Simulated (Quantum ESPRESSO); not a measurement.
# TePb (Fm-3m): phonons by level of theory, part 2 of 2

Aim: how far do the phonons of TePb (Fm-3m) hang on the functional and the potentials?

Quantum ESPRESSO 7.5; DFT LDA, scalar-relativistic, plane waves, GBRV ultrasoft pseudopotentials.

So far. Step 11 (Modes with the sum rule, PBE, GBRV ultrasoft): With PBE and GBRV ultrasoft the highest optical mode lies at 5 cm⁻¹, -86.1 % from the first level, in a cell 9.1 % larger. Step 13 (The LO-TO splitting (0 0 1)): The field moves one mode, from 5 to 100 cm⁻¹; the others stay.

### Step 16. Linear response at Γ, PBEsol, GBRV ultrasoft

It starts from a fresh copy of the ground state of step 15.

File ph.in:

```
phonons
&inputph
   prefix = 'x'
   outdir = './tmp'
   fildyn = 'g.dyn'
   tr2_ph = 1.0d-18
   epsil = .true.
/
0.000000000000 0.000000000000 0.000000000000
```

Launch:

```bash
OMP_NUM_THREADS=1 mpirun -n 4 ph.x -nk 4 -in ph.in > ph.out
```

The job ended after 2.6 min (4 MPI ranks of Intel Xeon at 2.50GHz (Skylake/Cascade Lake), shared host; 10 min of CPU time).

Numbers from this step:

```
miss of the charge sum rule                                       : 0.03461 e
largest acoustic frequency at the zone centre before the sum rule : -7.39 cm⁻¹
highest optical zone-centre mode (no LO-TO term)                  : 32.21 cm⁻¹
lowest optical zone-centre mode                                   : 32.21 cm⁻¹
mean high-frequency dielectric constant                           : 34.26
largest Born charge in size (third of the trace)                  : 5.636 e
```

Born charge (rows field, columns displacement), before the sum rule (e), principal values of the symmetric part by kind of site:

```
atom  atoms with these values    low  middle   high   mean
 Te1                        1  -5.64   -5.64  -5.64  -5.64
 Pb2                        1   5.60    5.60   5.60   5.60
```

In full for Pb2:

```
5.60 0.00 0.00
0.00 5.60 0.00
0.00 0.00 5.60
```

The acoustic modes at Γ come out as far as 7.4 cm⁻¹ from zero, where they should vanish, a small numerical error; the Born charges miss their sum rule by 0.035 e, which is fair.

### Step 17. Zone-centre analysis, PBEsol, GBRV ultrasoft

File dynmat.in:

```
&input
   fildyn = 'g.dyn'
   asr = 'simple'
   fileig = 'dynmat.eig'
   lperm = .true.
/
```

Launch:

```bash
dynmat.x -in dynmat.in > dynmat.out
```

The job ended after 0.69 s (1 thread).

This step gave:

```
highest optical zone-centre mode (no LO-TO term) : 32.69 cm⁻¹
lowest optical zone-centre mode                  : 32.69 cm⁻¹
mean static dielectric constant                  : 310.6
```

Unit eigenvectors of the mass-weighted matrix after the sum rule; no LO-TO term. Modes at Γ, with each element's share of the kinetic energy:

```
mode  frequency (cm⁻¹)  symmetry  Te %  Pb %
   1               0.0  acoustic    38    62
   2               0.0  acoustic    38    62
   3               0.0  acoustic    38    62
   4              32.7       T1u    62    38
   5              32.7       T1u    62    38
   6              32.7       T1u    62    38
```

With PBEsol and GBRV ultrasoft the highest optical mode lies at 33 cm⁻¹, -1.7 % from the first level, in a cell 2.9 % larger.

### Step 18. Check by a frozen phonon, PBEsol, GBRV ultrasoft

File frozen.in:

```
&control
   calculation = 'scf'
   prefix = 'x'
   outdir = './tmp'
   pseudo_dir = './pseudo'
   tprnfor = .true.
/
&system
   ibrav = 0
   nat = 2
   ntyp = 2
   ecutwfc = 40.0
   ecutrho = 240.0
   occupations = 'fixed'
   nbnd = 12
/
&electrons
   conv_thr = 1.0d-11
   mixing_beta = 0.7
   electron_maxstep = 100
/
ATOMIC_SPECIES
 Te    127.6000  Te.upf
 Pb    207.2000  Pb.upf
CELL_PARAMETERS angstrom
     0.000000000    3.217305733    3.217305733
     3.217305733    0.000000000    3.217305733
     3.217305733    3.217305733    0.000000000
ATOMIC_POSITIONS crystal
 Te     0.502331143   0.497668857   0.502331143
 Pb    -0.001435677   0.001435677  -0.001435677
K_POINTS automatic
 6 6 6 0 0 0
```

Launch:

```bash
OMP_NUM_THREADS=1 mpirun -n 4 pw.x -nk 4 -in frozen.in > frozen.out
```

It took 17 s on 4 MPI ranks.

Read from the output:

- gap on the k-mesh: 0.6141 eV
- frequency from the forces: 33.4 cm⁻¹
- frequency from linear response: 32.7 cm⁻¹

The forces give 33.4 cm⁻¹ against 32.7 cm⁻¹ from linear response after the sum rule and 32.2 cm⁻¹ before it.

### Step 19. The LO-TO splitting (0 0 1)

File dynmat.in:

```
&input
   fildyn = 'g.dyn'
   asr = 'simple'
   fileig = 'dynmat.eig'
   q(1) = 0.0
   q(2) = 0.0
   q(3) = 1.0
/
```

Launch:

```bash
dynmat.x -in dynmat.in > dynmat.out
```

Run time: 0.66 s. Hardware: 1 thread.

Read from the output:

```
highest mode moved by the LO-TO term : 98.42 cm⁻¹
```

Zone-centre frequencies as printed; negative means imaginary. Modes:

```
mode  frequency (cm⁻¹)
   1                 0
   2                 0
   3                 0
   4             32.69
   5             32.69
   6             98.42
```

The field moves one mode, from 33 to 98 cm⁻¹; the others stay.

### Step 20. The ladder

Simple sum rule. Levels:

```
functional      potentials  ecutwfc (Ry)  k mesh  volume (Å³/atom)  pressure (GPa)  gap (eV)  optical mode 1 (cm⁻¹)  optical mode 2 (cm⁻¹)  optical mode 3 (cm⁻¹)  mean ε∞  CPU time (s)
       LDA  GBRV ultrasoft            40   6x6x6             32.37            0.02      0.53                  33.27                  33.27                  33.27    39.41           644
       PBE  GBRV ultrasoft            40   6x6x6              35.3            0.03     0.801                   4.61                   4.61                   4.61    27.78         770.7
    PBEsol  GBRV ultrasoft            40   6x6x6              33.3            0.04      0.61                  32.69                  32.69                  32.69    34.26         678.7
```

### Step 21. Results

```json
{
  "space group after relaxation": "Fm-3m",
  "volume per atom": "32.4 Å³",
  "gap on the k-mesh": "0.530 eV",
  "highest optical zone-centre mode (no LO-TO term)": "33.3 cm⁻¹",
  "highest mode moved by the LO-TO term (probably not converged in the k mesh)": "95.0 cm⁻¹",
  "mean high-frequency dielectric constant (probably not converged in the k mesh)": "39.4",
  "largest Born charge in size (third of the trace) (probably not converged in the k mesh)": "5.73 e",
  "mean static dielectric constant (probably not converged in the k mesh)": "321.4",
  "imaginary optical modes at the zone centre, first level (no q mesh in this session)": "none",
  "highest listed optical mode, LDA with GBRV ultrasoft": "33.27 cm⁻¹",
  "highest listed optical mode, PBE with GBRV ultrasoft": "4.61 cm⁻¹",
  "highest listed optical mode, PBEsol with GBRV ultrasoft": "32.69 cm⁻¹"
}
```

**Reading.** Counted from their means, the levels span 8.7 % in volume and 121.8 % in the highest listed mode. Levels with a larger cell give a softer mode. ε∞ runs from 27.78 to 39.41 over the levels. At the LDA level the optical modes of TePb (Fm-3m) at the zone centre (no LO-TO term) lie at 33 cm⁻¹. Along the directions run, the highest mode that the macroscopic field moves lies at 95 cm⁻¹. Lattice motion raises the mean dielectric constant from 39.41 to 321.4. The Born charges miss their sum rule by 0.069 e, a sign that the k mesh or the cutoff is short for the field response. ε∞, the Born charges and what follows from them are probably not converged in the k mesh. The Lyddane-Sachs-Teller relation holds: (ωLO/ωTO)² is 8.16 and ε₀/ε∞ is 8.16. These are harmonic frequencies at zero temperature: anharmonic shifts and linewidths and thermal expansion are left out. Spin-orbit coupling is left out, which can matter for the heavy elements here.

Comparison with the measured values:

| quantity | measured | LDA GBRV ultrasoft, Quantum ESPRESSO | PBE GBRV ultrasoft, Quantum ESPRESSO | PBEsol GBRV ultrasoft, Quantum ESPRESSO |
| --- | --- | --- | --- | --- |
| lattice constant a (Å) | 6.4397 | 6.374 (-1.0 %) | 6.561 (+1.9 %) | 6.435 (-0.1 %) |
| infrared mode, TO at Gamma (cm⁻¹) | 18 | 33 (+85.0 %) | - | 33 (+81.7 %) |

Measured values from arxiv:1709.02863 (2017) and arxiv:0808.3152 (2008).

**Verdict.** The lattice constant a is off by -1.0 % at LDA GBRV ultrasoft, Quantum ESPRESSO: fair agreement. Of the levels listed, nearest comes PBEsol GBRV ultrasoft, Quantum ESPRESSO (-0.1 %). The infrared mode is off by +85.0 % at LDA GBRV ultrasoft, Quantum ESPRESSO: a clear miss. The grades are ours: good and fair within 0.7 and 1.5 % for the lattice constant a and 3 and 7 % for the infrared mode. For lattice constants and infrared mode the calculation has a static lattice, without zero-point motion or thermal expansion (measured at up to 125 K). Limits of convergence are named above.

[Host names and launcher messages were left out of these logs when they were recorded.]

[Logs are printed without paths, hosts, clocks, repeated set-up lines and the standing remarks that a program may print on its own settings, such as how far it seeks lower states.]

[Hosts, paths, dates, database ids (printed as entryN), source tags and the programs' standing remarks are cut or masked in the printed files.]
